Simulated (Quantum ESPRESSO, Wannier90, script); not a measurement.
# MnSe: a test of exchange couplings that could not be completed, part 2 of 2

Aim: exchange couplings of MnSe from a Wannier model, and a test of them on the energies of other orders.

Quantum ESPRESSO, Wannier90 and TB2J; PBE with U = 4 eV on Mn, plane waves, collinear spins.

So far. Step 2 (Self-consistent run): The run ends ferromagnetic, in the typed pattern.

## (8) Order ferro ++

Level of this step: PBE+U plane-wave DFT, collinear spins, PseudoDojo norm-conserving scalar-relativistic potentials (Quantum ESPRESSO).

order.in reads:

```
&control
  calculation = 'scf', prefix = 'w', outdir = './tmp', pseudo_dir = './pseudo'
/
&system
  ibrav = 0, nat = 4, ntyp = 2
  ecutwfc = 86
  occupations = 'smearing', smearing = 'fd', degauss = 0.003675
  nspin = 2
  starting_magnetization(1) = 0.450
/
&electrons
  conv_thr = 1e-07, mixing_beta = 0.25, mixing_mode = 'local-TF', electron_maxstep = 100
/
CELL_PARAMETERS angstrom
 3.85936980 0.00000000 0.00000000
 -1.92968490 3.34231229 0.00000000
 0.00000000 0.00000000 5.97241100
ATOMIC_SPECIES
 Mn 1.0 Mn.upf
 Se 1.0 Se.upf
ATOMIC_POSITIONS crystal
 Mn 0.00000000 0.00000000 0.00000000
 Mn 0.00000000 0.00000000 0.50000000
 Se 0.66666667 0.33333333 0.25000000
 Se 0.33333333 0.66666667 0.75000000
K_POINTS automatic
 9 9 5 0 0 0
HUBBARD ortho-atomic
 U Mn-3d 4.0
```

Started as:

```sh
$ OMP_NUM_THREADS=1 mpirun -n 4 pw.x -nk 4 -in order.in > order.out
```

Output:

```text
[excerpt: banner, timings and solver notes left out]
[banner, memory and clock lines left out]
     bravais-lattice index     =            0
     lattice parameter (alat)  =       7.2932  a.u.
     unit-cell volume          =     519.8879 (a.u.)^3
     number of atoms/cell      =            4
     number of atomic types    =            2
     number of electrons       =        62.00
[...]
ewald contribution        =    -535.18089862 Ry
     Hubbard energy            =       0.08723527 Ry
     total magnetization       =    10.00 Bohr mag/cell
     absolute magnetization    =    10.00 Bohr mag/cell
     convergence has been achieved in  11 iterations
     XML data file, charge density, pseudopotentials, collected wavefunctions
                                        0.00s GPU  (     745 calls)
     Hubbard U routines
     Hubbard U routines
[key lines of the parts left out:]
!    total energy              =    -920.60711997 Ry
the Fermi energy is    12.4457 ev
```

Run time: 70 s. Hardware: 4 MPI ranks of Intel Xeon Platinum 8375C at 2.90GHz (Ice Lake), shared host; 4.7 min of CPU time.

The run ends ferromagnetic, with a largest moment of 4.52 μB and -0.006 eV an atom from the first run.

## (9) Order antiferro q=(0,1/2,0) +−−+

order.in reads:

```
&control
  calculation = 'scf', prefix = 'w', outdir = './tmp', pseudo_dir = './pseudo'
/
&system
  ibrav = 0, nat = 8, ntyp = 3
  ecutwfc = 86
  occupations = 'smearing', smearing = 'fd', degauss = 0.003675
  nspin = 2
  starting_magnetization(1) = 0.450
  starting_magnetization(2) = -0.450
/
&electrons
  conv_thr = 1e-07, mixing_beta = 0.25, mixing_mode = 'local-TF', electron_maxstep = 100
/
CELL_PARAMETERS angstrom
 3.85936980 0.00000000 0.00000000
 -3.85936980 6.68462458 0.00000000
 0.00000000 0.00000000 5.97241100
ATOMIC_SPECIES
 Mn1 1.0 Mn.upf
 Mn2 1.0 Mn.upf
 Se 1.0 Se.upf
ATOMIC_POSITIONS crystal
 Mn1 0.00000000 0.00000000 0.00000000
 Mn2 0.00000000 0.50000000 0.00000000
 Mn2 0.00000000 0.00000000 0.50000000
 Mn1 0.00000000 0.50000000 0.50000000
 Se 0.66666667 0.16666666 0.25000000
 Se 0.66666667 0.66666667 0.25000000
 Se 0.33333333 0.33333334 0.75000000
 Se 0.33333333 0.83333333 0.75000000
K_POINTS automatic
 10 5 5 0 0 0
HUBBARD ortho-atomic
 U Mn1-3d 4.0
 U Mn2-3d 4.0
```

Output:

```text
[excerpt: banner, timings and solver notes left out]
[banner, memory and clock lines left out]
     bravais-lattice index     =            0
     lattice parameter (alat)  =       7.2932  a.u.
     unit-cell volume          =    1039.7758 (a.u.)^3
     number of atoms/cell      =            8
     number of atomic types    =            3
     number of electrons       =       124.00
[...]
ewald contribution        =   -1070.36179723 Ry
     Hubbard energy            =       0.20108072 Ry
     total magnetization       =     0.00 Bohr mag/cell
     absolute magnetization    =    18.97 Bohr mag/cell
     convergence has been achieved in  11 iterations
     XML data file, charge density, pseudopotentials, collected wavefunctions
                                        0.00s GPU  (    1423 calls)
     Hubbard U routines
     Hubbard U routines
[key lines of the parts left out:]
!    total energy              =   -1841.24435849 Ry
the Fermi energy is    12.5598 ev
```

Elapsed: 7.9 min, on 4 MPI ranks.

The run ends antiferromagnetic, with a largest moment of 4.45 μB and -0.058 eV an atom from the first run.

## (10) Order antiferro q=(0,1/2,1/2) +−+−

This run holds the same structure in another cell (c 5.972 → 7.111 Å, α 90.0 → 57.1°, β 90.0 → 105.7°).

order.in: that of step 9 with these lines changed.

```diff
@@ -17,3 +17,3 @@
  -3.85936980 6.68462458 0.00000000
- 0.00000000 0.00000000 5.97241100
+ -1.92968490 3.34231229 5.97241100
 ATOMIC_SPECIES
@@ -25,10 +25,10 @@
  Mn2 0.00000000 0.50000000 0.00000000
- Mn2 0.00000000 0.00000000 0.50000000
- Mn1 0.00000000 0.50000000 0.50000000
- Se 0.66666667 0.16666666 0.25000000
- Se 0.66666667 0.66666667 0.25000000
- Se 0.33333333 0.33333334 0.75000000
- Se 0.33333333 0.83333333 0.75000000
+ Mn1 0.00000000 0.75000000 0.50000000
+ Mn2 0.00000000 0.25000000 0.50000000
+ Se 0.66666667 0.04166666 0.25000000
+ Se 0.66666667 0.54166667 0.25000000
+ Se 0.33333333 0.95833333 0.75000000
+ Se 0.33333333 0.45833334 0.75000000
 K_POINTS automatic
- 10 5 5 0 0 0
+ 10 5 10 0 0 0
 HUBBARD ortho-atomic
```

Output:

```text
[excerpt: banner, timings and solver notes left out]
[banner, memory and clock lines left out]
     bravais-lattice index     =            0
     lattice parameter (alat)  =       7.2932  a.u.
     unit-cell volume          =    1039.7758 (a.u.)^3
     number of atoms/cell      =            8
     number of atomic types    =            3
     number of electrons       =       124.00
[...]
ewald contribution        =   -1070.36179723 Ry
     Hubbard energy            =       0.19921351 Ry
     total magnetization       =     0.00 Bohr mag/cell
     absolute magnetization    =    19.00 Bohr mag/cell
     convergence has been achieved in  11 iterations
     XML data file, charge density, pseudopotentials, collected wavefunctions
                                        0.00s GPU  (    2572 calls)
     Hubbard U routines
     Hubbard U routines
[key lines of the parts left out:]
!    total energy              =   -1841.23809632 Ry
the Fermi energy is    12.4644 ev
```

Run time: 17 min. Hardware: 4 MPI ranks; 66 min of CPU time.

The run ends antiferromagnetic, with a largest moment of 4.44 μB and -0.047 eV an atom from the first run.

## (11) Outcome

```json
{"test of the couplings": "not completed"}
```

**Reading.** The Wannier model misses the run's bands near the Fermi energy by more than the limits of 50 meV r.m.s. or 400 meV, so its couplings aren't tested.

[Logs and program files are shortened in this print: banners, set-up blocks, solver, clock and traceback lines can be left out without a mark of their own.]

[Logs are printed without paths, hosts, clocks, repeated set-up lines and the standing remarks that a program may print on its own settings, such as how far it seeks lower states.]

[Hosts, paths, dates, database ids (printed as entryN), source tags and the programs' standing remarks are cut or masked in the printed files.]

[Where a cell is said to come from a database of computed structures, the database is the Materials Project.]

[Lattice constants of own cells that a recipe calls measured were typed without a cited source.]

[This study's Quantum ESPRESSO runs used version 7.5.]
